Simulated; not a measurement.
# Sb_Zn in ZnS (F-43m), charge +1, part 2 of 2

One charge state (+1) of a substitutional impurity in ZnS (F-43m), run in a cell of 54 host atoms with 1 Zn taken out and 1 Sb put in.

Plane-wave PAW DFT, r2SCAN; relaxation and single points of a defect supercell at fixed charge in a uniform background.

So far: Set-up; Geometry, r2SCAN.

### Step 3. Single point on the relaxed structure

Level of this step: plane-wave PAW DFT, r2SCAN; single point of a charged defect supercell on the structure relaxed with r2SCAN; PAW set soft_1.

Defect states can disperse in a cell of this size, so the energy is taken again at a 2×2×2 shifted mesh, on the relaxed structure. This run also reports how far each state near the gap is spread.

The sampling is now a 2×2×2 shifted mesh.

The input, qp1.point/input.yaml:

```yaml
crystal:
  checkpoint: "../qp1.relax.run"
  host: checkpoint
total_charge: 1
basis:
  ecutwfc: 500
  xc_grid: 2
hamiltonian:
  xc: r2scan
  pseudopotentials: { kind: paw, paw: { folder: soft_1 } }
kpoints:
  mp_grid: { grid: [2, 2, 2], shift: [0.5, 0.5, 0.5] }
scf:
  occupations: { method: fermi_dirac, width: 0.01 }
  max_iter: 80
output:
  forces: true
  eigenvalues: true
  charged_corrections:
    epsilon: 6.09
    static_epsilon: 9.21
    defect_position: [0.666667, 0.333333, 0.666667]
  eigenstates: { localisation: true }
  populations: true
  band_densities: [{ bands: [v1, v1] }, { bands: [c1, c1] }]
  write_density: true
  write_potential: true
  volumetric_format: npy
  elf: true
checkpoint:
  read: "../qp1.relax.run"
  write: "../qp1.point.run"
  compress: false
  write_wavefunctions: false
  write_every: 100000
```

Started as:

```
> dft run input.yaml --threads 4 --pin off --max-ram 15073MiB --backend cpu --events-out ev --progress --plain --runs-dir out
```

Numbers of over 12 decimals in the logs are rounded to 6 here.

Output:

```text
[...]
crystal.checkpoint: the structure is that of <dir>, a `relax` run, at its step 9: its result, under r2scan at a charge of 1 e; 54 atoms read, 0 with a starting moment; crystal.structure_sha256 for this input is
[...]
Crystal: 54 atoms, lattice volume = 1057.178 Å³
Basis set: ecut = 500 eV, 26813 PW (Γ), exchange–correlation on 180×180×180 points (8 copies of the dense FFT grid, shifted against one another)
Bands: 298, of which v1, the nominal top of the filled ones, is band 244 counted from 1 (243 counted from 0)
Symmetry: 1 space group operations
[...]
k-points: 4 of 8 (time reversal used)
[...]
Stability of the state it starts from, as read at its close in the unpolarized treatment: not read negative (Ritz values of 1 − χ₀K, real part plus size of imaginary part, from 1.0 to 1.0, by its mixing steps under no symmetry)
[...]
SCF iter   8: F=-117480.409735 eV  HF=-117480.409735 eV  |F-HF|=4.24e-8  |Δ(HF+E_count)|=   3.43e-8  Δρ=3.32e-6  dr2=6.88e-8  dr2_τ=1.42e-9  ethr=2.05e-11  ⟨swp⟩=21.0  Hψ=12428  notcnv=0
SCF 1 converged in 8 iterations: F = -117480.409735 eV  dr2 = 6.88e-8
[...]
SCF converged after 8 iterations
Free energy (F): -117480.409735 eV
[...]
Internal energy: -117480.409735 eV  (E = F + TS)
E sigma→0 (E₀):  -117480.409735 eV
Fermi energy:    7.434193 eV
[...]
--- Forces (eV/Å), atoms counted from 1 ---
  atom   1  Zn     0.03028677     0.01554038     0.03148768
  atom   2  S     -0.00097002    -0.06551520    -0.00506565
  [... 8 atoms left out ...]
  atom  11  Zn     0.01010339     0.01451971     0.01614291
  [... 10 atoms left out ...]
  atom  22  S     -0.13283259    -0.13264827    -0.13199163
  [... 1 atom left out ...]
  atom  24  S      0.05124146     0.04928595    -0.06078887
  [... 3 atoms left out ...]
  atom  28  S      0.05015643    -0.05967021     0.05156437
  atom  29  Zn     0.00625783     0.04986595     0.05084130
  [... 10 atoms left out ...]
  atom  40  S     -0.06214304     0.04971458     0.05364790
  atom  41  Zn     0.05014490     0.00617442     0.04927415
  [... 3 atoms left out ...]
  atom  45  Zn     0.05065028     0.05059463     0.00699997
  [... 1 atom left out ...]
  atom  47  Sb    -0.00216032    -0.00112443    -0.00747586
  [... 5 atoms left out ...]
  atom  53  Zn     0.01712738     0.01176375     0.01670627
  [... 1 atom left out ...]
  max |Σ_I F_I| component: 3.27e-4 eV/Å
--- Charged-cell corrections in eV (Makov–Payne, q = +1.000 e, ε = 6.090 of the electrons, 9.210 with the ions) ---
[...]
E_corr1          = +0.335193  (monopole, q²α_M/2εL)
  F Makov-Payne    = n/a  (the rows are of the electrons' constant alone; dft place-levels tells what screens the charge)
[...]
--- Band table (eV) ---
[...]
[... further k-points left out ...]
--- Löwdin populations: 54 sites ---
  site symbol       q [e]
     0     Zn     10.6711
     1      S      7.1174
  [... 8 atoms left out ...]
    10     Zn     10.6741
  [... 10 atoms left out ...]
    21      S      6.8204
  [... 1 atom left out ...]
    23      S      6.9070
  [... 3 atoms left out ...]
    27      S      6.9076
    28     Zn     10.6737
  [... 10 atoms left out ...]
    39      S      6.9071
    40     Zn     10.6737
  [... 3 atoms left out ...]
    44     Zn     10.6738
  [... 1 atom left out ...]
    46     Sb     14.2188
  [... 5 atoms left out ...]
    52     Zn     10.6741
  [... 1 atom left out ...]
  spilling = 0.010264 (of n_electrons = 488.000000)
--- Band densities, each state counted as filled ---
  window                                       electrons  max residual (eV)  cut levels
  bands: [v1, v1]                               2.000000             2.5e-9           0
  bands: [c1, c1]                               2.000000             2.6e-4           0
```

The job ended after 3.3 min (4 threads of Arm Neoverse V1, shared host; peak memory 7.2 GiB).

Reading the cycles: dr2 is the Hartree energy of the density residual (eV), the measure of convergence; HF is the Harris–Foulkes estimate of the energy, which meets the free energy F at convergence.

Under r2SCAN at a 2×2×2 shifted mesh the largest force component on this structure is 0.13 eV/Å, so it isn't at rest in these settings.

From eigenstates.tsv, first k-point; energies on the run's zero. The participation number counts the atoms that a state is spread over, of 54; bands count from 0.

```
spin  band  energy (eV)  occupation  participation  largest share on  share
both   238        5.199        2.00           39.7               S14   0.04
both   239        5.278        2.00           41.8               S12   0.03
both   240        5.278        2.00           41.8               S44   0.03
both   241        5.705        2.00           40.0               S18   0.04
both   242        5.706        2.00           40.0                S8   0.04
both   243        6.052        2.00            6.6               S28   0.19
both   244        8.350        0.00            5.4              Sb47   0.38
both   245        8.854        0.00            5.6              Sb47   0.37
both   246        8.859        0.00            5.6              Sb47   0.37
both   247        9.041        0.00           51.0               S22   0.03
both   248        9.705        0.00           44.9              Zn29   0.03
```

Under r2SCAN at the first k-point of a 2×2×2 shifted mesh, the highest filled state is spread over 7 of 54 atoms, and the lowest empty one, 2.30 eV above it, is spread over 5 of 54 atoms.

Löwdin populations of the atoms near the centre, and their excess over far atoms of the same element, which can also hold differences between inequivalent host sites (the log counts sites from 0):

```
atom  distance from the centre (Å)  electrons  excess
Sb47                          0.42     14.219       -
 S22                          2.12      6.820  -0.301
 S40                          2.68      6.907  -0.215
 S28                          2.69      6.908  -0.214
 S24                          2.69      6.907  -0.215
Zn45                          3.77     10.674   0.003
Zn41                          3.78     10.674   0.003
Zn29                          3.78     10.674   0.003
```

Smooth density of the highest filled band in the ac plane at fractional y = 0.333, through the centre, with atoms of Zn and Sb within 0.45 Å of it.

Values in units of 1e-2 Å⁻³, 13 rows by 16 columns, each cell a mean:
```
0.0 0.0 0.0 0.0 0.0 0.6 0.1 0.2 1.2 0.9 0.2 0.1 0.0 0.0 0.0 0.0
0.0 0.0 0.0 0.0 0.0 0.0 0.0 0.5 2.9 2.9 0.4 0.0 0.0 0.0 0.0 0.0
0.0 0.0 0.0 0.0 0.0 0.0 0.0 0.1 0.2 0.7 2.1 2.8 0.9 0.1 0.0 0.0
0.1 0.0 0.0 0.0 0.0 0.1 0.0 0.0 0.1 1.8 1.6 4.0 4.9 0.4 0.0 0.1
0.4 0.0 0.0 0.0 0.1 0.3 0.1 0.0 0.4 0.5 0.8 0.8 3.5 0.4 0.5 0.2
0.0 0.0 0.0 0.1 0.1 0.0 0.0 0.1 0.2 1.0 0.4 1.0 0.7 1.5 3.7 0.7
0.2 0.1 0.0 0.0 0.0 0.0 0.0 0.1 0.2 0.1 0.2 0.1 0.0 0.6 1.7 0.4
0.2 0.2 0.0 0.0 0.0 0.0 0.0 0.0 0.0 0.1 0.0 0.0 0.0 0.0 0.1 0.1
1.4 0.2 0.3 0.1 0.0 0.2 0.0 0.0 0.0 0.0 0.3 0.2 0.0 0.0 0.0 0.7
0.5 0.2 0.4 0.3 0.1 0.0 0.0 0.0 0.1 0.1 0.1 0.0 0.0 0.0 0.0 0.0
0.0 0.0 0.1 0.3 0.5 0.2 0.0 0.0 0.0 0.0 0.0 0.0 0.0 0.0 0.0 0.0
0.0 0.0 0.0 0.1 0.2 0.2 0.1 0.1 0.0 0.0 0.0 0.0 0.0 0.0 0.0 0.0
0.0 0.0 0.0 0.0 0.7 1.3 0.2 0.3 0.1 0.0 0.4 0.1 0.0 0.0 0.0 0.0
```
Columns run along a (11.4 Å), rows up along c (11.4 Å). Atoms in or near the plane, at fractional coordinates: Zn at (0.00, 0.00), Zn at (0.01, 0.32), Zn at (0.01, 0.66), Zn at (0.32, 0.01), Zn at (0.33, 0.33), Zn at (0.33, 0.67), Zn at (0.66, 0.01), Zn at (0.67, 0.33), Sb at (0.68, 0.68).

Smooth density of the lowest empty band in the ac plane at fractional y = 0.333, through the centre, with atoms of Zn and Sb within 0.45 Å of it.

Ten steps, logarithmic in the rise over the least value, from '_' (0.00 Å⁻³) to '@' (0.13 Å⁻³), each cell a mean:
```
::..________________....________::::::....====..____..________..
__________________________________....__........____..::..______
____________________________________..--========::..__::--::____
____________..______________....::....--++**##**++==::__::::..__
____________....____________..::==++==--++##%%%%##**==::____..__
____________________________..::==**##**::**%%@@@@%%**++--______
..________________........______--**%%@@####%%%%@@@@##**==::..::
**++::..____..____::++++--..__::----##@@@@@@@@####%%##**++::::++
++++==::__..........--==--::..--**##****@@@@@@**--++**++==::__--
..::::::....::--::....::--==--::++%%@@##++%%@@@@##==::--::..__..
::::::::::..::::::::__::--==++==--**%%@@##==**####**--______..::
::::::..................::--==++==--==**##++::==++==--..____..::
..........______________..::--==++++--::----..__::::::..________
__________________________..::--========::..______....__________
______________________________..::--==------::..________________
::..________________....__________..::::--++==..______________..
::..____________________________..........==--________________..
________________________________..::::::..______________________
________________________________..::::::::..________..__________
________________________________............________....________
______________________________......::..________________________
____________________________......::::::::..____________________
____________________..______....::::::::==++..__________________
::________________..--::______..::::::..++##==..____________..::
```
Columns run along a (11.4 Å), rows up along c (11.4 Å). Atoms in or near the plane, at fractional coordinates: Zn at (0.00, 0.00), Zn at (0.01, 0.32), Zn at (0.01, 0.66), Zn at (0.32, 0.01), Zn at (0.33, 0.33), Zn at (0.33, 0.67), Zn at (0.66, 0.01), Zn at (0.67, 0.33), Sb at (0.68, 0.68).

ELF in the ac plane at fractional y = 0.333, through the centre, with atoms of Zn and Sb within 0.45 Å of it. It is the smooth field of the valence electrons, not physical close to the nuclei.

Ten even steps from '_' (0.00) to '@' (0.87), each cell a mean:
```
____..::##%%%%**--..______::++%%%%%%**::..______::++%%%%##--..__
......::##@@@@@@##==........==%%@@@@%%**::......::**@@@@@@%%++::
::....::**@@@@@@@@%%++::....--**%%%%%%##==::....::++%%@@@@@@%%**
==......--##%%@@@@%%##--..__..--++****++==::..__..--**%%@@@@@@##
==..____..--++**##**++--..______..--========--::..__::++##%%##**
::..________..::::........________::--==----++**++..__..::::::::
__................____........::::::----::....==**==..__......__
____..::==++==::..________..--****++++==::..__..====::........__
______::++%%%%##==..______..--%%@@%%%%**==--::::--====--==--..__
......::++@@@@@@%%**::......--%%@@@@@@@@##++----====++**####++::
--......==%%@@@@@@@@**--....::**@@@@@@@@%%**==------==##%%%%%%##
**--....::**%%@@@@@@%%++::__..::**@@@@@@@@%%==......--**%%@@@@%%
**--..____::==**####**==::______::==**####**==..____..--**##%%##
--::..______..::::::::::..________....::::::::..______..::::----
..................____........::::......____....................
____..::==++==::..________..--++**++::..______....--====--..____
______::**%%%%##--..______..--%%%%%%##--..______..==##%%##==..__
____..::**@@@@@@%%++::......--%%@@@@@@%%==........==@@@@@@%%++::
::....::++%%@@@@@@%%++::....--##@@@@@@@@%%==::....==%%@@@@@@%%**
++::....--**%%@@@@@@##==..__..--##%%@@@@%%**--....::**%%@@@@@@%%
++::______::==****##**==..______::++******++--..____::++########
::..________....::::::::..______..........::....______..::::::::
..................____......::::::....______................____
____..::==++==::..______..::==****==::..______....--====::..____
```
Columns run along a (11.4 Å), rows up along c (11.4 Å). Atoms in or near the plane, at fractional coordinates: Zn at (0.00, 0.00), Zn at (0.01, 0.32), Zn at (0.01, 0.66), Zn at (0.32, 0.01), Zn at (0.33, 0.33), Zn at (0.33, 0.67), Zn at (0.66, 0.01), Zn at (0.67, 0.33), Sb at (0.68, 0.68).

### Step 4. What came out

```
charge                                                                 : +1
total moment                                                           : none, the run has no spin polarisation
energy gained in the first finished relaxation of this state as set up : 3.01 eV, from the randomly displaced start
largest displacement from the ideal sites                              : 0.42 Å
neighbours of Sb47                                                     : S 2.54, S 2.59, S 2.59, S 2.59, Zn 3.56, Zn 3.56, Zn 3.56 Å
correction by place-levels, image charge and alignment (r2SCAN)        : 0.40 eV
move of Sb47 off its site                                              : 0.42 Å
highest filled state at the first k-point                              : spread over 7 of 54 atoms
lowest empty state at the first k-point                                : 2.30 eV above it, spread over 5 of 54 atoms
```

What this shows: At charge +1 the cell relaxes by 3.01 eV from its start (a figure that depends in part on that start) in its first finished relaxation; after the last one (r2SCAN) atoms stand up to 0.42 Å from the ideal sites; at the first k-point the highest filled state is spread over 7 of 54 atoms and the lowest empty one lies 2.30 eV above it. place-levels (r2SCAN) holds charge +1 at 0 μB, and puts (+2/+1) at 0.26 eV and (+1/0) at 1.84 eV above the valence top, with a gap of 2.70 eV. The energy fell by 3.009 eV from the randomly displaced start; against the sites as typed, Sb47 ends farthest off, by 0.42 Å, once the mean shift is taken out. Against a neutral run at the same places, place-levels reads the difference in charge as narrow (0.43 Å where it is widest against the cell, wide from 1.62 Å); the carrier so read can be that of either run. Limits: r2SCAN makes the gap too small and tends to spread out bound carriers; spin–orbit coupling, which can matter with heavy atoms, is left out; force components of up to 0.13 eV/Å remain in a run at the final settings.

[Logs are printed without paths, hosts, clocks, repeated set-up lines and the standing remarks that a program may print on its own settings, such as how far it seeks lower states.]

[Hosts, paths, dates, database ids (printed as entryN), source tags and the programs' standing remarks are cut or masked in the printed files.]

[A defect's name tells the site on which it was built; relaxed atoms can leave that site.]

[For some hosts the program warned that the k-mesh of the response run may be too coarse for force constants and the static dielectric constant; such warnings are not shown here.]
